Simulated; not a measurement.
# AlN (F-43m): modes against biaxial strain in the (001) plane, part 2 of 3

Aim: how do the optical modes of AlN (F-43m) shift and split under this strain?

DFT PBE, scalar-relativistic, plane waves, PAW; PAW set soft_1.

So far. Step 3 (Tight relaxation): The forces vanish by symmetry and the pressure is -0.001 GPa, within the tolerances set. The cell now holds 10.67 Å³/atom.

**4. Zone-centre response at rest**

The modes at rest are the reference of the series, and the response to a field gives the dielectric tensor and the Born charges.

Contents of input.yaml:

```yaml
crystal:
  lattice:
    - [0.0, 2.2012582252, 2.2012582252]
    - [2.2012582252, 0.0, 2.2012582252]
    - [2.2012582252, 2.2012582252, 0.0]
  atoms:
    - { symbol: "N", position: [0.25, 0.25, 0.25] }
    - { symbol: Al, position: [0.0, 0.0, 0.0] }
kpoints:
  mp_grid: { grid: [12, 12, 12] }
hamiltonian:
  xc: pbe
  pseudopotentials: { kind: paw, paw: { folder: soft_1 } }
scf:
  occupations: { method: fixed }
output:
  eigenvalues: true
phonons:
  method: dfpt
  dielectric: true
  rigid_motions: translations
```

Started as:

```console
$ dft run input.yaml --threads 4 --pin off --max-ram 10240MiB --backend cpu --events-out ev --progress --plain --runs-dir out
```

Numbers of over 12 decimals in the logs are rounded to 6 here.

The program printed:

```text
[...]
Crystal: 2 atoms, lattice volume = 21.333 Å³
Basis set: ecut = 420 eV, 411 PW (Γ), exchange–correlation on 48×48×48 points (8 copies of the dense FFT grid, shifted against one another)
Bands: 8, of which v1, the nominal top of the filled ones, is band 4 counted from 1 (3 counted from 0)
Symmetry: 24 space group operations
k-points: 280 of 1728 (irreducible under 4 space group operations, time reversal used)
[...]
SCF iter   1: F=—  HF=-925.614721 eV  |F-HF|=—  |Δ(HF+E_count)|=         —  Δρ=1.35e-1  dr2=4.82e0  ethr=3.10e-3  ⟨swp⟩=4.0  Hψ=14503  notcnv=0  defer=40
[...]
SCF iter   8: F=-924.216748 eV  HF=-924.216748 eV  |F-HF|=3.30e-12  |Δ(HF+E_count)|=   3.31e-9  Δρ=2.11e-7  dr2=4.79e-12  ethr=1.25e-12  ⟨swp⟩=6.8  Hψ=12200  notcnv=0
SCF 1 converged in 8 iterations: F = -924.216748 eV  dr2 = 4.79e-12
[...]
NSCF: frozen V_eff on 1 k-points
DFPT response loops at Γ: preconditioner auto → none (the input reference at scf.mixing.eps_inf says where Resta's filter doesn't serve); β = 0.50; Broyden in place of MSR1
SCF converged after 8 iterations
Free energy (F): -924.216748 eV
[...]
Internal energy: -924.216748 eV  (E = F + TS)
E sigma→0 (E₀):  -924.216748 eV
Fermi energy:    6.718830 eV
[...]
--- Band table (eV; the first three rows and the last of 280) ---
[...]
--- Phonons (Γ-DFPT): 2 representative perturbations + reference, on 280 of 1728 k-points (Σ response iterations 6) ---
  k mesh reduced under 4 symmetry operations, with k and −k counted as one. Each operation leaves every solved perturbation unchanged. A smaller set is not considered because the run solves the response to a homogeneous field
  ASR residual: 5.582e-5 → 0.000e0 eV/Å²; symmetrization residual: 7.698e-7 eV/Å²
  ASR residual per site (eV/Å²): 5.58e-5 4.06e-5
  Γ frequencies (cm⁻¹): 0.00 0.00 0.00 635.36 635.36 635.36
  ε∞ (high-frequency dielectric tensor):
        4.623427     0.000000    -0.000000
       -0.000000     4.623427     0.000000
       -0.000000    -0.000000     4.623427
  ε⁰ (static dielectric tensor: ions relaxed, cell fixed):
        8.647665     0.000000     0.000000
       -0.000000     8.647665     0.000000
        0.000000    -0.000000     8.647665
  ε⁰ − ε∞ (ionic part):
        4.024238    -0.000000     0.000000
       -0.000000     4.024238     0.000000
        0.000000     0.000000     4.024238
  softest optical mode at Γ: 635.36 cm⁻¹; the repairs (sum rule, projections) moved no ω² at Γ by more than (1.08 cm⁻¹)²
  Born effective charges Z* (e; rows j = field, columns β = displacement):
    site 0:
        -2.54827    0.00000   -0.00000
        -0.00000   -2.54827   -0.00000
        -0.00000    0.00000   -2.54827
    site 1:
         2.54827   -0.00000    0.00000
         0.00000    2.54827    0.00000
         0.00000    0.00000    2.54827
  Z* charge neutrality: 1.133e-5 e pre-enforcement
  k-mesh period / interband length: 37.4 Å / 1.80 Å = 20.81 at k = (0.0000, 0.0000, 0.0000), direct gap 3.981 eV — 14 or more, which is no proof of convergence
  optical modes at Γ without the LO–TO term, one row a degenerate level:
      ω (cm⁻¹)  modes    IR ((D/Å)²/amu)
        635.36      3            48.7443
  optical modes at Γ + LO–TO along q̂ = [1.0000, 0.0000, 0.0000]:
      ω (cm⁻¹)  modes    IR ((D/Å)²/amu)
        635.36      2            32.4962
        868.93      1            16.2481
  optical modes at Γ + LO–TO along q̂ = [0.0000, 1.0000, 0.0000]:
      ω (cm⁻¹)  modes    IR ((D/Å)²/amu)
        635.36      2            32.4962
        868.93      1            16.2481
  optical modes at Γ + LO–TO along q̂ = [0.0000, 0.0000, 1.0000]:
      ω (cm⁻¹)  modes    IR ((D/Å)²/amu)
        635.36      2            32.4962
        868.93      1            16.2481
```

Wall time 4.6 s (4 threads of Arm Neoverse V2, shared host); peak memory 0.47 GiB.

This step gave:

| Property | Result |
| --- | --- |
| sum-rule residual before enforcement | 5.58e-5 eV/Å² |
| miss of the charge sum rule | 1.13e-5 e |
| point group | -43m |
| highest optical mode at the zone centre (no LO-TO term) | 635.4 cm⁻¹ |
| lowest optical zone-centre mode | 635.4 cm⁻¹ |
| mean high-frequency dielectric constant | 4.623 |
| largest Born charge (third of the trace) | -2.548 e |
| mean static dielectric constant | 8.648 |
| top of the zone-centre spectrum with the field | 868.9 cm⁻¹ |

Without the LO-TO term. Patterns of degenerate modes are one choice out of their space. The modes at Γ (shares of kinetic energy by element, %):

```
mode  frequency (cm⁻¹)  symmetry  N %  Al %
   1               0.0  acoustic   34    66
   2               0.0  acoustic   34    66
   3               0.0  acoustic   34    66
   4             635.4        T2   66    34
   5             635.4        T2   66    34
   6             635.4        T2   66    34
```

Displacements in mode 4 (635.4 cm⁻¹), the largest set to 1:
```
N1   0.00  1.00 -0.50
Al2  0.00 -0.52  0.26
```

Optical modes at the zone centre, without and with the macroscopic field of the longitudinal modes; each column is sorted by frequency, so a row need not hold one and the same mode. Modes with and without the field, by row:

```
rank among optical modes  no field (cm⁻¹)  q along (1, 0, 0) (cm⁻¹)
                       1            635.4                     635.4
                       2            635.4                     635.4
                       3            635.4                     868.9
```

Born charge (rows field, columns displacement) (e), principal values of the symmetric part by kind of site:

| atom | atoms with these values | low | middle | high | mean |
| --- | --- | --- | --- | --- | --- |
| N1 | 1 | -2.55 | -2.55 | -2.55 | -2.55 |
| Al2 | 1 | 2.55 | 2.55 | 2.55 | 2.55 |

In full for Al2:

```
2.55 0.00 0.00
0.00 2.55 0.00
0.00 0.00 2.55
```

High-frequency dielectric tensor:

```
4.62 0.00 0.00
0.00 4.62 0.00
0.00 0.00 4.62
```

Static dielectric tensor (ions relaxed, fixed cell):

```
8.65 0.00 0.00
0.00 8.65 0.00
0.00 0.00 8.65
```

Transverse modes. Lines of the infrared spectrum (strongest = 100):

```
position (cm⁻¹)  label  relative intensity
            635     T2                 100
```

Before it was imposed, the acoustic sum rule was missed by 5.6e-5 eV/Å² and the charge sum rule by 1.1e-5 e. Small misses are needed for a sound result but don't prove that mesh and cutoff are converged. The lowest optical mode is real, 635 cm⁻¹.

**5. A member of the series: biaxial strain of +4 % in the (001) plane**

The cell takes a biaxial strain of +4 % in the (001) plane. The strained lengths are held, while the rest of the cell and the atoms relax.

input.yaml, the sections that differ from step 4:

```yaml
crystal:
  lattice:
    - [0.0, 2.2893085544, 2.1258675963]
    - [2.2893085544, 0.0, 2.1258675963]
    - [2.2893085544, 2.2893085544, 0.0]
  atoms:
    - { symbol: "N", position: [0.25, 0.25, 0.25] }
    - { symbol: Al, position: [0.0, 0.0, 0.0] }
  conventional_axes: [[-1, 1, 1], [1, -1, 1], [1, 1, -1]]
output:
  forces: true
  stress: true
  eigenvalues: true
relax:
  adjacent_minimum: "off"
  f_tol: 0.001
  max_steps: 60
  cell: { stress_tol: 0.01, fix: [a, b, gamma] }
# kpoints, hamiltonian, scf: as in step 4
# phonons: removed
```

The program printed:

```text
[...]
Crystal: 2 atoms, lattice volume = 22.283 Å³
Basis set: ecut = 420 eV, 419 PW (Γ), exchange–correlation on 48×48×48 points (8 copies of the dense FFT grid, shifted against one another)
Bands: 8, of which v1, the nominal top of the filled ones, is band 4 counted from 1 (3 counted from 0)
Symmetry: 8 space group operations
[...]
k-points: 163 of 1728 (time reversal used)
[...]
--- Band table (eV; the first three rows and the last of 163) ---
[...]
--- Relaxed structure (4 steps of the walk, 4 accepted, 2 SCFs on fresh bases) ---
[...]
cell:  # Å, volume = 21.9915 Å³
    - [7.721452782799169e-19, 2.2893085544, 2.098048]
    - [2.2893085544, 0, 2.098048]
    - [2.2893085544, 2.2893085544, 8.315093535845639e-19]
  atoms:
    - { symbol: N, position: [0.25, 0.25, 0.25] }
    - { symbol: Al, position: [0, 0, 0] }
[key lines of the parts left out:]
SCF converged after 5 iterations
Free energy (F): -924.165354 eV
Fermi energy:    6.643609 eV
P = ⅓ Tr σ = -6.0929 GPa (-60.929 kbar)
```

The job ended after 4.5 s (4 threads; peak memory 0.36 GiB).

Relaxation path:

```
step  energy less that of the first step (eV)  largest force component (eV/Å)  pressure (GPa)  volume (Å³)
   1                                   0.0000                          0.0000           -8.11        22.28
   2                                  -0.0021                          0.0000           -7.08        22.14
   3                                  -0.0028                          0.0000           -6.11        22.00
  4*                                  -0.0024                          0.0000           -6.14        22.00
   5                                  -0.0024                          0.0000           -6.09        21.99
  6*                                  -0.0024                          0.0000           -6.09        21.99
```

Relaxation steps marked * repeat the geometry before them on a plane-wave basis chosen anew for their cell, so energy and pressure can jump there.

The run keeps the 8 symmetry operations that it works with, so distortions that break them were not tested.

| conventional cell, symmetrised | before | after | change |
| --- | --- | --- | --- |
| a (Å) | 3.238 | 3.238 | +0.0 % |
| b (Å) | 3.238 | 3.238 | +0.0 % |
| c (Å) | 4.252 | 4.196 | -1.3 % |
| volume (Å³/atom) | 11.14 | 11.00 | -1.3 % |

The relaxed structure:

```
N Al
1.0
     0.00000    2.28931    2.09805
     2.28931    0.00000    2.09805
     2.28931    2.28931    0.00000
N Al
1 1
Direct
  0.25000 0.25000 0.25000
  0.00000 0.00000 0.00000
```

This step gave:

- pressure: -6.093 GPa
- gap on the k-mesh: 2.908 eV
- volume per atom: 11.00 Å³

The forces vanish by symmetry.

The cell shrank by 1.3 % in volume.

**6. Zone-centre modes of the member: biaxial strain of +4 % in the (001) plane**

The zone-centre modes follow for biaxial strain of +4 % in the (001) plane, with the response to a field.

input.yaml, the sections that differ from step 5:

```yaml
crystal:
  lattice:
    - [0.0, 2.2893085544, 2.0980481308]
    - [2.2893085544, 0.0, 2.0980481308]
    - [2.2893085544, 2.2893085544, 0.0]
  atoms:
    - { symbol: "N", position: [0.25, 0.25, 0.25] }
    - { symbol: Al, position: [0.0, 0.0, 0.0] }
output:
  eigenvalues: true
phonons:
  method: dfpt
  dielectric: true
  rigid_motions: translations
# kpoints, hamiltonian, scf: as in step 5
# relax: removed
```

The program printed:

```text
[...]
Crystal: 2 atoms, lattice volume = 21.991 Å³
Basis set: ecut = 420 eV, 411 PW (Γ), exchange–correlation on 48×48×48 points (8 copies of the dense FFT grid, shifted against one another)
Bands: 8, of which v1, the nominal top of the filled ones, is band 4 counted from 1 (3 counted from 0)
Symmetry: 8 space group operations
k-points: 868 of 1728 (irreducible under 1 space group operation, time reversal used)
[...]
SCF iter   1: F=—  HF=-925.490015 eV  |F-HF|=—  |Δ(HF+E_count)|=         —  Δρ=1.30e-1  dr2=4.66e0  ethr=3.10e-3  ⟨swp⟩=4.0  Hψ=44957  notcnv=0  defer=204
[...]
SCF iter   8: F=-924.165354 eV  HF=-924.165354 eV  |F-HF|=4.21e-12  |Δ(HF+E_count)|=   3.06e-9  Δρ=2.19e-7  dr2=5.69e-12  ethr=1.25e-12  ⟨swp⟩=6.9  Hψ=38011  notcnv=0
SCF 1 converged in 8 iterations: F = -924.165354 eV  dr2 = 5.69e-12
[...]
── the response to a field inside a basis, on 12×12×12 k-points: an SCF that follows is theirs, and a resumed run solves both again ──
Bands: 5, of which v1, the nominal top of the filled ones, is band 4 counted from 1 (3 counted from 0)
k-points: 468 of 1728 (irreducible under 2 space group operations, time reversal used)
[...]
Eigensolver: Dense (468 Hₖ)
SCF iter   1: F=—  HF=-924.166312 eV  |F-HF|=—  |Δ(HF+E_count)|=         —  Δρ=2.73e-4  dr2=2.14e-6  ethr=1.00e-1
[...]
SCF iter   4: F=-924.166317 eV  HF=-924.166317 eV  |F-HF|=1.64e-9  |Δ(HF+E_count)|=  7.79e-10  Δρ=4.83e-6  dr2=1.38e-9  ethr=3.88e-9
SCF 1 converged in 4 iterations: F = -924.166317 eV  dr2 = 1.38e-9
[...]
SCF converged after 8 iterations
Free energy (F): -924.165354 eV
[...]
Internal energy: -924.165354 eV  (E = F + TS)
E sigma→0 (E₀):  -924.165354 eV
Fermi energy:    6.643608 eV
[...]
--- Band table (eV; the first three rows and the last of 868) ---
[...]
k mesh reduced under 1 symmetry operation, with k and −k counted as one. Each operation leaves every solved perturbation unchanged. A smaller set is not considered because the run solves the response to a homogeneous field
  ASR residual: 8.585e-5 → 0.000e0 eV/Å²; symmetrization residual: 1.176e-6 eV/Å²
  ASR residual per site (eV/Å²): 8.58e-5 3.29e-5
  Γ frequencies (cm⁻¹): 0.00 0.00 0.00 576.89 611.46 611.46
  ε∞ (high-frequency dielectric tensor):
        4.701878     0.000000     0.000000
        0.000000     4.701878     0.000000
        0.000000     0.000000     4.793331
  ε⁰ (static dielectric tensor: ions relaxed, cell fixed):
        9.052564    -0.000000     0.000000
       -0.000000     9.052564    -0.000000
        0.000000    -0.000000     9.460965
  ε⁰ − ε∞ (ionic part):
        4.350686    -0.000000     0.000000
       -0.000000     4.350686    -0.000000
        0.000000    -0.000000     4.667634
[...]
Born effective charges Z* (e; rows j = field, columns β = displacement):
    site 0:
        -2.58903    0.00000   -0.00000
         0.00000   -2.58903   -0.00000
         0.00000   -0.00000   -2.53006
    site 1:
         2.58903    0.00000    0.00000
         0.00000    2.58903    0.00000
        -0.00000    0.00000    2.53006
  Z* charge neutrality: 2.667e-4 e pre-enforcement
  solved inside a basis spanned on kpoints, on 12×12×12 k-points, its susceptibility summed on 16×16×16: ε∞ is read to err by 1.2e-2, Z* by 8.4e-3 e (field_mesh: kpoints solves on kpoints); Z* is corrected for what the basis lacks
  optical modes at Γ without the LO–TO term, one row a degenerate level:
      ω (cm⁻¹)  modes    IR ((D/Å)²/amu)
        576.89      1            16.0167
        611.46      2            33.5442
  optical modes at Γ + LO–TO along q̂ = [1.0000, 0.0000, 0.0000]:
      ω (cm⁻¹)  modes    IR ((D/Å)²/amu)
        576.89      1            16.0167
        611.46      1            16.7721
        848.43      1            16.7721
  optical modes at Γ + LO–TO along q̂ = [0.0000, 1.0000, 0.0000]:
      ω (cm⁻¹)  modes    IR ((D/Å)²/amu)
        576.89      1            16.0167
        611.46      1            16.7721
        848.43      1            16.7721
  optical modes at Γ + LO–TO along q̂ = [0.0000, 0.0000, 1.0000]:
      ω (cm⁻¹)  modes    IR ((D/Å)²/amu)
        611.46      2            33.5442
        810.48      1            16.0167
```

The job ended after 27 s (4 threads; peak memory 1 GiB; 1.7 min of CPU time).

This step gave:

| Quantity | Value |
| --- | --- |
| sum-rule residual before enforcement | 8.58e-5 eV/Å² |
| miss of the charge sum rule | 2.67e-4 e |
| estimated error of the dielectric tensor | 0.01230 |
| estimated error of the Born charges | 0.008414 e |
| point group | -42m |
| highest optical mode at the zone centre (no LO-TO term) | 611.5 cm⁻¹ |
| lowest optical zone-centre mode | 576.9 cm⁻¹ |
| mean high-frequency dielectric constant | 4.732 |
| largest Born charge (third of the trace) | -2.569 e |
| mean static dielectric constant | 9.189 |
| top of the zone-centre spectrum with the field | 848.4 cm⁻¹ |

Without the LO-TO term. Patterns of degenerate modes are one choice out of their space. Modes at Γ, with each element's share of the kinetic energy:

| mode | frequency (cm⁻¹) | symmetry | N % | Al % |
| --- | --- | --- | --- | --- |
| 1 | 0.0 | acoustic | 34 | 66 |
| 2 | 0.0 | acoustic | 34 | 66 |
| 3 | 0.0 | acoustic | 34 | 66 |
| 4 | 576.9 | B2 | 66 | 34 |
| 5 | 611.5 | E | 66 | 34 |
| 6 | 611.5 | E | 66 | 34 |

Displacements in mode 4 (576.9 cm⁻¹), the largest set to 1:
```
N1   0.00  0.00  1.00
Al2  0.00  0.00 -0.52
```

Displacements in mode 5 (611.5 cm⁻¹), the largest set to 1:
```
N1   1.00  0.00  0.00
Al2 -0.52  0.00  0.00
```

Transverse modes. Lines of the infrared spectrum (strongest = 100):

```
position (cm⁻¹)  label  relative intensity
            577     B2                  48
            612      E                 100
```

Without the LO-TO term the lowest optical mode is real, 577 cm⁻¹, and the highest lies at 611.5 cm⁻¹.

Between step 4 and this run (strain 4 %) the value for the mean high-frequency dielectric constant moves from 4.62 to 4.73 (+2 %).

**7. A member of the series: biaxial strain of -4 % in the (001) plane**

The cell takes a biaxial strain of -4 % in the (001) plane. The strained lengths are held, while the rest of the cell and the atoms relax.

input.yaml, the sections that differ from step 6:

```yaml
crystal:
  lattice:
    - [0.0, 2.113207896, 2.2663038473]
    - [2.113207896, 0.0, 2.2663038473]
    - [2.113207896, 2.113207896, 0.0]
  atoms:
    - { symbol: "N", position: [0.25, 0.25, 0.25] }
    - { symbol: Al, position: [0.0, 0.0, 0.0] }
  conventional_axes: [[-1, 1, 1], [1, -1, 1], [1, 1, -1]]
output:
  forces: true
  stress: true
  eigenvalues: true
relax:
  adjacent_minimum: "off"
  f_tol: 0.001
  max_steps: 60
  cell: { stress_tol: 0.01, fix: [a, b, gamma] }
# kpoints, hamiltonian, scf: as in step 6
# phonons: removed
```

The program printed:

```text
[...]
Crystal: 2 atoms, lattice volume = 20.241 Å³
Basis set: ecut = 420 eV, 371 PW (Γ), exchange–correlation on 48×48×40 points (8 copies of the dense FFT grid, shifted against one another)
Bands: 8, of which v1, the nominal top of the filled ones, is band 4 counted from 1 (3 counted from 0)
Symmetry: 8 space group operations
[...]
k-points: 163 of 1728 (time reversal used)
[...]
P = ⅓ Tr σ = 8.7250 GPa (87.250 kbar)
--- Band table (eV; the first three rows and the last of 163) ---
[...]
--- Relaxed structure (4 steps of the walk, 4 accepted, 2 SCFs on fresh bases) ---
[...]
cell:  # Å, volume = 20.4179 Å³
    - [0, 2.113207896, 2.286107]
    - [2.113207896, 0, 2.286107]
    - [2.113207896, 2.113207896, 0]
  atoms:
    - { symbol: N, position: [0.250000, 0.250000, 0.25] }
    - { symbol: Al, position: [0, 0, 0] }
[key lines of the parts left out:]
SCF converged after 6 iterations
Free energy (F): -924.151171 eV
Fermi energy:    7.362270 eV
```

The job ended after 4.3 s (4 threads; peak memory 0.36 GiB; 16 s of CPU time).

Relaxation path:

```csv
step,energy less that of the first step (eV),largest force component (eV/Å),pressure (GPa),volume (Å³)
1,0.0000,0.0000,10.83,20.24
2,-0.0013,0.0000,9.66,20.34
3,-0.0015,0.0000,8.73,20.41
4*,-0.0018,0.0000,8.76,20.41
5,-0.0018,0.0000,8.72,20.42
6*,-0.0018,0.0000,8.73,20.42
```

Relaxation steps marked * repeat the geometry before them on a plane-wave basis chosen anew for their cell, so energy and pressure can jump there.

The run keeps the 8 symmetry operations that it works with, so distortions that break them were not tested.

| conventional cell, symmetrised | before | after | change |
| --- | --- | --- | --- |
| a (Å) | 2.989 | 2.989 | -0.0 % |
| b (Å) | 2.989 | 2.989 | -0.0 % |
| c (Å) | 4.533 | 4.572 | +0.9 % |
| volume (Å³/atom) | 10.12 | 10.21 | +0.9 % |

The relaxed structure:

```xyz
2
Lattice="0.0000 2.1132 2.2861 2.1132 0.0000 2.2861 2.1132 2.1132 0.0000" Properties=species:S:1:pos:R:3 pbc="T T T"
N     1.0566    1.0566    1.1431
Al    0.0000    0.0000    0.0000
```

Numbers from this step:

* pressure: 8.725 GPa
* gap on the k-mesh: 3.074 eV
* volume per atom: 10.21 Å³

The forces vanish by symmetry.

The cell grew by 0.9 % in volume.

(Continued in part 3 of 3.)

[Logs are printed without paths, hosts, clocks, repeated set-up lines and the standing remarks that a program may print on its own settings, such as how far it seeks lower states.]

[Hosts, paths, dates, database ids (printed as entryN), source tags and the programs' standing remarks are cut or masked in the printed files.]
